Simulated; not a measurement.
# Bands by layer and vacuum level of the (111) face of CsCl-type NbRu (slab Nb6Ru5), part 2 of 3

How far below the vacuum do the levels of the (111) face of CsCl-type NbRu (slab Nb6Ru5) lie, and where along the normal do they sit?

DFT, PBEsol, plane-wave PAW, default files, scalar-relativistic (the session's first sound run).

So far, work function, upper face (eV): step 2 (relaxation) 3.17.

## Step 3: Layer-resolved bands, DOS and potential

This is the main run. States are solved along the surface zone's path and weighed by where they lie along the normal, since photoemission sees the top layers.

input.yaml reads:

```yaml
crystal:
  lattice:
    - [4.5028559826, 0.0, 0.0]
    - [2.2514279913, 3.8995876705, 0.0]
    - [0.0, 0.0, 25.1914162855]
  atoms:
    - { symbol: Nb, position: [0.0, 0.0, 0.6693871414] }
    - { symbol: Ru, position: [0.3333333333, 0.3333333333, 0.6371738302] }
    - { symbol: Nb, position: [0.6666666667, 0.6666666667, 0.6162004178] }
    - { symbol: Ru, position: [0.0, 0.0, 0.572972604] }
    - { symbol: Nb, position: [0.3333333333, 0.3333333333, 0.536486302] }
    - { symbol: Ru, position: [0.6666666667, 0.6666666667, 0.5] }
    - { symbol: Nb, position: [0.0, 0.0, 0.463513698] }
    - { symbol: Ru, position: [0.3333333333, 0.3333333333, 0.427027396] }
    - { symbol: Nb, position: [0.6666666667, 0.6666666667, 0.3837995822] }
    - { symbol: Ru, position: [0.0, 0.0, 0.3628261698] }
    - { symbol: Nb, position: [0.3333333333, 0.3333333333, 0.3306128586] }
kpoints:
  mp_grid: { grid: [12, 12, 1] }
scf:
  occupations: { method: fermi_dirac, width: 0.05 }
  n_extra_bands: 12
hamiltonian:
  xc: pbesol
  pseudopotentials: { kind: paw }
output:
  forces: true
  write_potential: true
  volumetric_format: []
  dos:
    projected: true
    de: 0.05
    e_range: [-30, 12]
    method: { smearing: { sigma: 0.15, scheme: gaussian } }
  eigenstates:
    kpoints:
      - [-0.33333333, 0.33333333, 0.0]
      - [-0.375, 0.3125, 0.0]
      - [-0.41666667, 0.29166667, 0.0]
      - [-0.45833333, 0.27083333, 0.0]
      - [0.5, 0.25, 0.0]
      - [0.45833333, 0.22916667, 0.0]
      # [... 30 more points ...]
      - [-0.375, 0.25, 0.0]
      - [-0.35416667, 0.29166667, 0.0]
    e_range: [-8.0, 4.0]
    unfold:
      supercell_matrix: [[1, 0, 0], [0, 1, 0], [0, 0, 1]]
      layers:
        axis: 3
        edges: [0.171828, 0.405413, 0.425199, 0.574801, 0.594586, 0.828171]
```

Launch:

```
dft run input.yaml --threads 4 --pin off --max-ram 14336MiB --backend cpu --events-out ev --progress --plain --runs-dir out
```

Numbers of over 12 decimals in the logs are rounded to 6 here.

What it wrote:

```text
[...]
Crystal: 11 atoms, lattice volume = 442.343 Å³
Basis set: ecut = 420 eV, 8671 PW (Γ), exchange–correlation on 64×64×360 points (8 copies of the dense FFT grid, shifted against one another)
Bands: 91, of which v1, the nominal top of the filled ones, is band 79 counted from 1 (78 counted from 0)
Symmetry: 12 space group operations
[...]
k-points: 19 of 144
[...]
SCF iter   1: F=—  HF=-56051.949432 eV  |F-HF|=—  |Δ(HF+E_count)|=         —  Δρ=1.04e-2  dr2=6.50e-1  ethr=1.77e-3  ⟨swp⟩=9.6  Hψ=8109  notcnv=0
[...]
SCF iter   9: F=-56051.860777 eV  HF=-56051.860777 eV  |F-HF|=2.23e-9  |Δ(HF+E_count)|=   8.82e-8  Δρ=1.18e-6  dr2=1.61e-8  ethr=6.33e-11  ⟨swp⟩=14.2  Hψ=14301  notcnv=0
SCF 1 converged in 9 iterations: F = -56051.860777 eV  dr2 = 1.61e-8
[...]
NSCF: frozen V_eff on 38 k-points
[...]
SCF converged after 9 iterations
Free energy (F): -56051.860777 eV
[...]
Internal energy: -56051.791970 eV  (E = F + TS)
E sigma→0 (E₀):  -56051.826374 eV
Entropy (-TS):   -0.068807 eV (-6.255 meV/atom)
Fermi energy:    6.301238 eV
[...]
--- Forces (eV/Å), atoms counted from 1 ---
  atom   1  Nb     0.00000000     0.00000000     0.00375611
  atom   2  Ru     0.00000000    -0.00000000    -0.00323582
  atom   3  Nb     0.00000000     0.00000000     0.00213070
  atom   4  Ru     0.00000000    -0.00000000    -0.91650900
  atom   5  Nb    -0.00000000     0.00000000     0.30074302
  atom   6  Ru     0.00000000     0.00000000     0.00000000
  atom   7  Nb     0.00000000    -0.00000000    -0.30074302
  atom   8  Ru    -0.00000000     0.00000000     0.91650900
  atom   9  Nb     0.00000000    -0.00000000    -0.00213070
  atom  10  Ru     0.00000000     0.00000000     0.00323582
  atom  11  Nb     0.00000000    -0.00000000    -0.00375611
  max |Σ_I F_I| component: 1.51e-16 eV/Å
--- Band table (eV; the first three rows and the last of 19) ---
  k-point 0: bands = [... 75 lower, 4.2585, 4.2681, 6.4483, 6.4483, 6.4547, 6.8388, 6.8388, 6.8770, ... 8 higher]
  k-point 1: bands = [... 75 lower, 4.4937, 4.5670, 6.4343, 6.4592, 6.4780, 6.6363, 6.7362, 6.8271, ... 8 higher]
  k-point 2: bands = [... 75 lower, 4.8277, 4.9862, 6.2757, 6.4176, 6.4840, 6.5037, 6.6067, 6.6611, ... 8 higher]
  k-point 18: bands = [... 75 lower, 5.3398, 5.3398, 5.8746, 5.8746, 5.9623, 6.2876, 6.5785, 6.5785, ... 8 higher]
```

Elapsed: 45 s, on 4 threads of Arm Neoverse V1, shared host; peak memory 1.7 GiB.

Reading the cycles: dr2 is the Hartree energy of the density residual (eV), the measure of convergence; HF is the Harris–Foulkes estimate of the energy, which meets the free energy F at convergence.

This step gave:

```
zero of energy                                 : Fermi level
share of occupied states in no projected shell : 0.0132 of the occupied states in the window
DOS at the Fermi level                         : 9.029 states/eV/cell
```

A(k,E), total over k along the path and E. Zero: Fermi level.

Values in eV⁻¹, 12 rows by 16 columns, each cell a mean:
```
 8.1  8.4  8.6  8.0  8.4  9.1 10.5 10.0  8.6  8.8  9.2  9.5  9.1  8.4  8.3  8.1
 5.7  5.3  5.5  6.9  7.4  6.1  4.8  5.2  6.7  6.8  6.1  5.9  5.7  6.2  5.6  5.8
 5.4  5.7  5.3  3.6  1.1  0.6  0.5  0.5  0.7  2.9  4.7  3.8  3.3  3.6  5.4  5.4
 6.8  5.5  5.2  5.2  5.4  3.5  1.3  2.1  4.7  5.1  4.1  4.0  4.2  3.7  4.4  6.7
 3.1  4.9  6.3  7.4  9.6 11.9 14.1 13.3 10.5  8.0  6.6  6.0  5.9  6.8  5.9  3.2
11.0  9.1  7.5  7.2  6.5  6.9  7.5  7.3  6.7  6.8  7.6  8.4  8.6  8.4  9.3 10.9
 6.4  7.9  8.4  7.9  8.2  8.9  9.1  9.0  8.9  8.6  8.8  8.9  9.0  8.7  7.8  6.4
 7.7  6.6  6.5  6.6  6.1  4.8  3.8  4.1  5.4  6.1  6.2  7.3  8.0  7.8  7.4  7.8
 5.8  6.3  5.9  5.3  4.5  4.4  4.3  4.3  4.4  4.9  5.5  5.2  4.5  4.9  5.7  5.8
 0.4  0.4  1.1  1.5  1.5  1.8  2.1  2.0  1.7  1.5  1.7  0.9  0.8  0.6  0.4  0.4
 0.1  0.1  0.2  0.5  1.3  1.0  0.5  0.6  1.2  1.1  0.2  0.1  0.1  0.1  0.1  0.1
 0.1  0.1  0.1  0.1  0.1  0.6  1.1  1.0  0.3  0.1  0.1  0.1  0.1  0.1  0.1  0.1
```
Columns: k along the path (Å⁻¹) from 0 to 2.20; rows upwards: E (eV) from -7.7 to 1.08.

A(k,E), top over k along the path and E. Zero: Fermi level.

Values in eV⁻¹, 12 rows by 16 columns, each cell a mean:
```
1.98 2.18 2.39 2.30 2.41 2.67 3.13 2.97 2.48 2.50 2.58 2.65 2.53 2.22 2.04 1.98
1.82 1.53 1.42 1.76 1.91 1.56 1.15 1.29 1.76 1.80 1.67 1.63 1.56 1.81 1.71 1.84
1.83 1.88 1.76 1.20 0.35 0.16 0.14 0.14 0.20 0.88 1.45 1.23 1.06 1.19 1.78 1.82
1.83 1.55 1.37 1.41 1.75 1.23 0.45 0.72 1.60 1.56 1.14 1.12 1.20 1.04 1.30 1.83
0.65 1.19 1.68 1.98 2.64 3.76 4.88 4.47 3.13 2.15 1.73 1.61 1.62 1.89 1.45 0.65
2.43 2.10 1.83 1.92 1.74 1.59 1.49 1.53 1.63 1.85 2.19 2.50 2.55 2.23 2.19 2.42
1.74 2.08 2.26 2.10 1.97 1.88 1.79 1.82 1.98 2.11 2.11 1.93 1.90 2.01 1.97 1.75
2.09 1.74 1.47 1.39 1.35 1.11 0.92 0.97 1.23 1.35 1.40 1.70 1.86 1.87 1.91 2.10
1.09 1.22 1.32 1.25 1.01 1.05 1.09 1.08 1.01 1.11 1.30 1.15 0.99 1.02 1.08 1.08
0.08 0.08 0.19 0.28 0.43 0.50 0.55 0.53 0.48 0.37 0.27 0.17 0.17 0.13 0.09 0.08
0.03 0.03 0.03 0.08 0.19 0.16 0.11 0.12 0.19 0.16 0.04 0.03 0.03 0.03 0.03 0.03
0.02 0.02 0.02 0.02 0.03 0.09 0.16 0.14 0.05 0.02 0.02 0.02 0.02 0.02 0.02 0.02
```
Columns: k along the path (Å⁻¹) from 0 to 2.20; rows upwards: E (eV) from -7.7 to 1.08.

A(k,E), middle over k along the path and E. Zero: Fermi level.

Values in eV⁻¹, 12 rows by 16 columns, each cell a mean:
```
3.47 3.35 3.16 2.77 2.87 2.95 3.32 3.19 2.90 3.08 3.29 3.40 3.33 3.23 3.52 3.50
1.63 1.79 2.13 2.66 2.82 2.38 1.93 2.08 2.52 2.47 2.11 2.09 2.00 2.04 1.70 1.64
1.23 1.38 1.32 0.86 0.31 0.18 0.16 0.17 0.22 0.91 1.48 1.11 0.93 0.95 1.39 1.25
2.45 1.95 2.00 1.93 1.47 0.75 0.31 0.45 1.10 1.52 1.42 1.41 1.46 1.32 1.44 2.37
1.47 2.04 2.30 2.71 3.44 3.37 3.10 3.17 3.28 2.88 2.50 2.18 2.02 2.35 2.38 1.52
4.96 4.00 3.06 2.72 2.48 3.18 3.98 3.72 2.83 2.48 2.53 2.61 2.69 3.06 3.92 4.92
2.26 2.89 2.99 2.85 3.35 4.03 4.32 4.24 3.88 3.47 3.56 4.01 4.19 3.77 3.05 2.30
2.44 2.26 2.71 2.93 2.61 1.98 1.53 1.66 2.23 2.55 2.60 2.94 3.19 3.03 2.51 2.46
2.87 3.04 2.51 2.11 1.87 1.74 1.57 1.63 1.80 2.05 2.20 2.19 1.94 2.21 2.77 2.85
0.16 0.19 0.63 0.74 0.45 0.55 0.73 0.66 0.49 0.54 0.90 0.45 0.41 0.30 0.19 0.16
0.05 0.06 0.07 0.29 0.75 0.54 0.22 0.31 0.70 0.63 0.10 0.06 0.06 0.06 0.05 0.05
0.03 0.03 0.03 0.04 0.07 0.33 0.64 0.56 0.16 0.05 0.04 0.03 0.03 0.03 0.03 0.03
```
Columns: k along the path (Å⁻¹) from 0 to 2.20; rows upwards: E (eV) from -7.7 to 1.08.

Peaks of A(k,E) at the labelled points: for each region the eleven nearest the zero at most, each over 6 % of that point's highest, and the highest may be left out; weight and spread sum the levels within three half widths or 0.3 eV, so near peaks share levels. Peaks of the spectral function, the first 40 of 93 rows:

```tsv
point	weight on	E (eV)	A (1/eV)	weight near the peak	rms spread of levels (eV)
K	total	-2.96	15.28	8	0.155
K	total	-2.74	12.19	7	0.147
K	total	-2.62	11.1	4	0.074
K	total	-1.76	9.049	2	0
K	total	-1.36	15.3	4	0.027
K	total	-0.96	9.089	2	0
K	total	-0.42	10.65	3	0.041
K	total	-0.02	5.638	3	0.137
K	total	0.28	10.65	6	0.182
K	total	0.44	11.71	5	0.107
K	total	0.82	11.26	5	0.156
K	top	-2.76	2.415	1.682	0.153
K	top	-2.62	2.416	0.794	0.073
K	top	-1.76	1.294	0.244	0
K	top	-1.36	4.743	1.247	0.027
K	top	-0.96	3.4	0.772	0
K	top	-0.42	3.523	0.91	0.034
K	top	-0.02	1.945	1.206	0.133
K	top	0.28	3.894	1.714	0.18
K	top	0.44	2.318	1.351	0.109
K	top	0.82	2.573	1.31	0.163
K	top	1.02	2.214	1.085	0.101
K	middle	-3.14	8.362	3.07	0.115
K	middle	-2.96	5.318	3.863	0.169
K	middle	-2.74	5.713	2.72	0.136
K	middle	-2.62	4.815	1.855	0.073
K	middle	-1.76	5.501	1.298	0
K	middle	-1.38	4.398	1.122	0.028
K	middle	-0.96	1.644	0.322	0
K	middle	-0.36	3.079	0.875	0.042
K	middle	-0.02	1.257	0.369	0.145
K	middle	0.44	6.489	1.996	0.072
K	middle	0.8	4.993	1.891	0.137
Γ	total	-4.2	5.844	2	0.098
Γ	total	-3.84	17.86	7	0.147
Γ	total	-3.58	10.37	7	0.184
Γ	total	-3.36	6.342	3	0.106
Γ	total	-2.92	13.74	5	0.09
Γ	total	-2.28	20.38	12	0.129
Γ	total	-2.08	22.93	12	0.129
```

The DOS has structure finer than the step of the table below, so its rows give means over 0.5 eV, whole bins alone (the curve runs from -8.97 to 0.825 eV). Peaks (eV: height): total -4.67: 16.0, -3.77: 22.5, -2.48: 18.9, 0.53: 21.7; Ru 4d -4.67: 8.39, -3.77: 13.8, -2.98: 11.9, 0.23: 8.14; Nb 4d -4.67: 5.39, -3.77: 6.97, -2.38: 5.76, 0.53: 13.1; Nb 5s -5.08: 1.36, -3.77: 0.970, -1.88: 1.41, 0.72: 0.664; Ru 5s -5.08: 1.39, -1.88: 0.949, -0.88: 0.564, 0.53: 0.376.

* holds the states left over by the projection beside any projected weight of its own, shared among the starred shells. DOS against E, zero at the Fermi level; means over each step; values in states/eV/cell:

```tsv
E (eV)	total	Ru 4d	Nb 4d	Nb 5s	Ru 5s	Nb 5p*	Ru 5p*
-8.0	0	0	0	0	0	0	0
-7.5	0.0150	3.7e-5	6.2e-5	0.00851	0.00626	1.2e-4	4.8e-5
-7.0	0.422	0.00146	0.00288	0.236	0.176	0.00435	0.00186
-6.5	0.610	0.00679	0.0115	0.325	0.252	0.00982	0.00433
-6.0	1.29	0.0685	0.0746	0.617	0.491	0.0251	0.0105
-5.5	5.58	1.98	1.67	0.935	0.899	0.0618	0.0270
-5.0	13.2	6.30	4.32	1.25	1.19	0.128	0.0595
-4.5	14.2	7.77	4.64	0.836	0.748	0.132	0.0736
-4.0	15.4	9.48	4.59	0.654	0.385	0.164	0.0777
-3.5	16.6	10.1	5.23	0.686	0.381	0.158	0.0842
-3.0	16.2	10.5	4.69	0.378	0.388	0.167	0.0963
-2.5	17.1	10.6	5.01	0.571	0.539	0.203	0.128
-2.0	13.0	6.25	4.65	1.06	0.661	0.219	0.165
-1.5	8.52	3.61	3.56	0.757	0.276	0.177	0.141
-1.0	7.90	2.56	3.99	0.532	0.416	0.224	0.178
-0.5	7.03	1.82	4.09	0.464	0.274	0.208	0.172
0.0	11.2	4.23	6.26	0.371	0.110	0.129	0.122
0.5	21.3	7.16	12.7	0.553	0.324	0.282	0.258
```

Sums over each group's atoms; a table of it gives point samples, which can step over narrow peaks. DOS of the group against E, zero at the Fermi level; 7 of 14 lines; values in states/eV:

```tsv
E (eV)	other layers: Ru 4d	other layers: Nb 4d	middle: Nb 4d	middle: Ru 4d	layer 2: Ru 4d	layer 1: Nb 4d	layer 3: Nb 4d
-8.93	0	0	0	0	0	0	0
-8.53	0	0	0	0	0	0	0
-7.92	0	0	0	0	0	0	0
-7.53	0	0	0	0	0	0	0
-6.92	0.00105	0.00157	6.7e-4	4.2e-4	4.2e-4	7.2e-4	8.5e-4
-6.53	0.00367	0.00471	0.00233	0.00111	0.00161	0.00233	0.00238
-6.12	0.0233	0.0165	0.0125	0.00526	0.00873	0.00589	0.0106
-5.53	0.911	0.300	0.695	0.321	0.187	0.0999	0.200
-5.12	4.07	1.16	1.98	0.965	0.867	0.457	0.699
-4.53	5.36	1.41	2.16	1.28	1.36	0.514	0.894
-4.12	4.64	0.983	1.05	0.726	1.16	0.447	0.536
-3.73	8.44	1.92	2.92	2.20	2.58	0.693	1.22
-3.12	4.37	1.22	2.00	2.95	2.24	0.590	0.634
-2.73	5.82	1.40	1.55	1.88	2.66	0.818	0.583
-2.12	3.69	1.53	0.964	1.51	1.26	0.958	0.572
-1.73	2.90	1.54	1.07	0.999	0.879	0.933	0.603
-1.32	1.55	1.26	0.749	0.724	0.510	0.791	0.465
-0.72	1.26	2.13	0.678	0.595	0.448	0.922	1.20
-0.33	0.953	1.36	0.900	0.242	0.354	0.712	0.652
0.07	3.57	2.60	1.98	1.28	0.657	1.31	1.29
0.28	4.75	4.17	3.40	1.89	1.24	2.04	2.13
0.68	4.16	4.26	4.50	1.23	1.37	2.71	1.54
```

This run's widths, added to any smearing of the DOS itself: Gaussian 0.35 eV, Lorentzian 0.1 eV plus 0.03 an eV of depth. Table of intensity by binding energy, zero at the Fermi level; values in % of the maximum within 13 eV:

```tsv
binding energy (eV)	21.2 eV	60 eV	400 eV	1486.7 eV	5414.7 eV
-1.0	1.09	0.896	0.974	0.955	0.992
-0.5	2.27	1.70	1.93	1.87	1.91
0.0	22.3	14.3	17.4	16.5	16.1
0.5	41.9	25.9	32.2	30.6	32.0
1.0	46.2	32.3	37.8	36.5	38.9
1.5	50.7	41.3	45.1	44.3	47.1
2.0	71.6	64.8	67.5	67.1	71.6
2.5	93.6	96.0	94.1	93.9	94.3
3.0	91.9	95.7	93.3	93.2	92.1
3.5	92.5	92.5	92.4	92.3	92.2
4.0	84.8	85.1	85.1	85.2	86.1
4.5	73.6	70.0	72.1	72.4	76.6
5.0	61.4	56.0	59.2	59.9	68.4
5.5	26.6	23.3	25.5	26.3	34.7
6.0	5.80	5.39	5.96	6.69	12.8
6.5	2.39	2.33	2.58	3.03	6.64
7.0	1.40	1.40	1.54	1.82	4.07
7.5	0.943	0.905	0.957	1.03	1.60
8.0	0.695	0.660	0.688	0.710	0.913
8.5	0.539	0.511	0.530	0.542	0.660
```

Maxima picked by a test of local sharpness, so broad peaks and shoulders can be missing; peaks within 0.45 eV of a curve's cut are left out. Valence peaks, by row:

```tsv
photon energy (eV)	binding energy (eV)	height (% of the maximum within 13 eV)	main shell	its share (%)
21.2	4.55	74.07	Ru 4d	54.5
21.2	3.7	100	Ru 4d	58.57
21.2	2.8	93.96	Ru 4d	61.32
21.2	2.55	94.14	Ru 4d	59.84
21.2	0.8	47.68	Nb 4d	70.93
60	3.7	100	Ru 4d	88.09
60	2.8	98.88	Ru 4d	89.09
400	4.55	72.32	Ru 4d	72.09
400	3.7	100	Ru 4d	75.63
400	2.8	95.71	Ru 4d	77.7
400	0.9	38.06	Ru 4d	49.28
1487	4.55	72.62	Ru 4d	74.29
1487	3.7	100	Ru 4d	78.15
1487	2.8	95.65	Ru 4d	80.12
5415	4.6	77.47	Ru 4d	66.02
5415	3.7	100	Ru 4d	74.62
5415	2.65	95.26	Ru 4d	76.02
5415	0.9	39.19	Ru 4d	47.28
```

From the Fermi level. Planar mean, electrostatic potential against z:

```tsv
z (Å)	planar mean, electrostatic potential (eV)
0	3.17
1	3.17
2	3.17
3	3.17
4	3.17
5	3.16
6	3.07
7	2.08
8	-7.10
9	-18.0
10	-11.9
11	-13.0
12	-12.6
13	-13.2
14	-12.9
15	-11.2
16	-18.7
17	-9.49
18	1.44
19	3.00
20	3.16
21	3.17
22	3.17
23	3.17
24	3.17
25	3.17
```

Shapes are the site's partial DOS without matrix elements, which overweights lines from ligand s bands. Intensity against emission energy less the core level's binding energy, zero at the Fermi level; read off at these points; values in % of the unpolarised maximum:

```tsv
emission energy less the core level's binding energy (eV)	Nb L-beta2	Ru L-beta2
-8.50	6.92	7.54
-8.00	8.70	9.42
-7.50	11.3	12.1
-7.00	15.4	16.2
-6.50	22.2	22.6
-6.00	33.7	32.7
-5.50	51.3	47.4
-5.00	70.5	64.7
-4.50	84.5	80.4
-4.00	93.8	92.5
-3.50	99.0	99.1
-3.28	99.7	100.0
-3.08	100.0	99.6
-3.00	100.0	99.2
-2.50	98.8	92.1
-2.00	94.5	78.5
-1.50	87.7	62.6
-1.00	80.2	48.4
-0.50	68.6	36.7
0.00	50.4	26.9
0.50	32.3	19.1
1.00	20.8	13.8
```

Recipe: projected DOS times atomic cross section and asymmetry factor (unpolarised light, 60° from the beam), occupied states only, Fermi edge at 300 K, a Lorentzian width of 0.1 eV growing by 0.03 eV per eV of binding energy, and a resolution of 0.35 eV. Each atom is damped by exp[−depth/(λ cos θ)], θ = 30° from the normal, λ from the universal curve. Curves are cut 10 eV under the photon energy, above any shell that the free atom's threshold puts out of reach, or at the lower edge of the window: 9 eV at 21.2 eV, 9 eV at 60 eV, 9 eV at 400 eV, 9 eV at 1486.7 eV and 9 eV at 5414.7 eV. A star in tables and legends marks shells that hold the states left over by the projection (1.3 % of the filled ones), a stand-in for orbitals that the files don't project on. Matrix elements of the solid and inelastic losses aren't modelled, nor non-dipole terms, which matter above 3 keV.

How the area divides among the shells (%):

```tsv
shell	21.2 eV	60 eV	400 eV	1486.7 eV	5414.7 eV
Nb 5s	0.0	0.5	0.7	1.5	7.8
Nb 4d	48.4	15.1	29.0	24.7	19.3
Ru 5s	0.0	0.3	0.6	1.4	7.4
Ru 4d	51.5	84.0	69.6	72.2	64.9
```

Cross sections used, in Mb an electron:

```tsv
shell	21.2 eV	60 eV	400 eV	1486.7 eV	5414.7 eV
Nb 5s	0.024	0.022	0.0019	2.0e-4	1.6e-5
Nb 4d	5.1	0.14	0.017	6.5e-4	8.3e-6
Ru 5s	0.017	0.023	0.0022	2.4e-4	2.0e-5
Ru 4d	3.8	0.57	0.027	0.0013	1.9e-5
```

Regions along c: top from 15.0 to 20.9 Å, middle from 10.7 to 14.5 Å.

States with weight above 0.08 nearest the zero at K of the zone, within the window kept, -7.1 to 1.1 eV (levels that the program groups as degenerate share a row):

```tsv
E (eV)	weight, total	weight, top	weight, middle
-0.96	2.00	0.77	0.32
-0.43	2.00	0.75	0.30
-0.34	1.00	0.16	0.57
-0.01	1.00	0.36	0.18
0.28	2.00	0.84	0.18
0.44	2.00	0.28	1.37
0.55	1.00	0.23	0.44
0.80	2.00	0.41	0.96
0.89	1.00	0.26	0.36
1.03	1.00	0.41	0.12
```

States with weight above 0.08 nearest the zero at Γ of the zone, within the window kept, -7.1 to 1.1 eV (levels that the program groups as degenerate share a row):

```tsv
E (eV)	weight, total	weight, top	weight, middle
-2.07	2.00	0.62	0.54
-2.04	1.00	0.41	0.12
-2.03	1.00	0.34	0.16
0.15	2.00	0.27	1.12
0.15	1.00	0.36	0.23
0.54	2.00	0.67	0.61
0.58	2.00	0.86	0.13
0.66	1.00	0.42	0.11
0.76	2.00	0.42	0.88
0.82	2.00	0.36	1.07
```

The largest force component on a free atom is 0.004 eV/Å, so the atoms are at rest for these settings too. At the Fermi level the DOS is 9.03 states/eV a cell, and on the broadened curves Nb 4d holds 55 % of the total there.

(Continued in part 3 of 3.)

[Logs are printed without paths, hosts, clocks, repeated set-up lines and the standing remarks that a program may print on its own settings, such as how far it seeks lower states.]

[Hosts, paths, dates, database ids (printed as entryN), source tags and the programs' standing remarks are cut or masked in the printed files.]

[Maps of the electrostatic potential energy from the program leave out the sawtooth potential of an applied field or a dipole correction, so their vacuum need not be flat; work functions include it.]
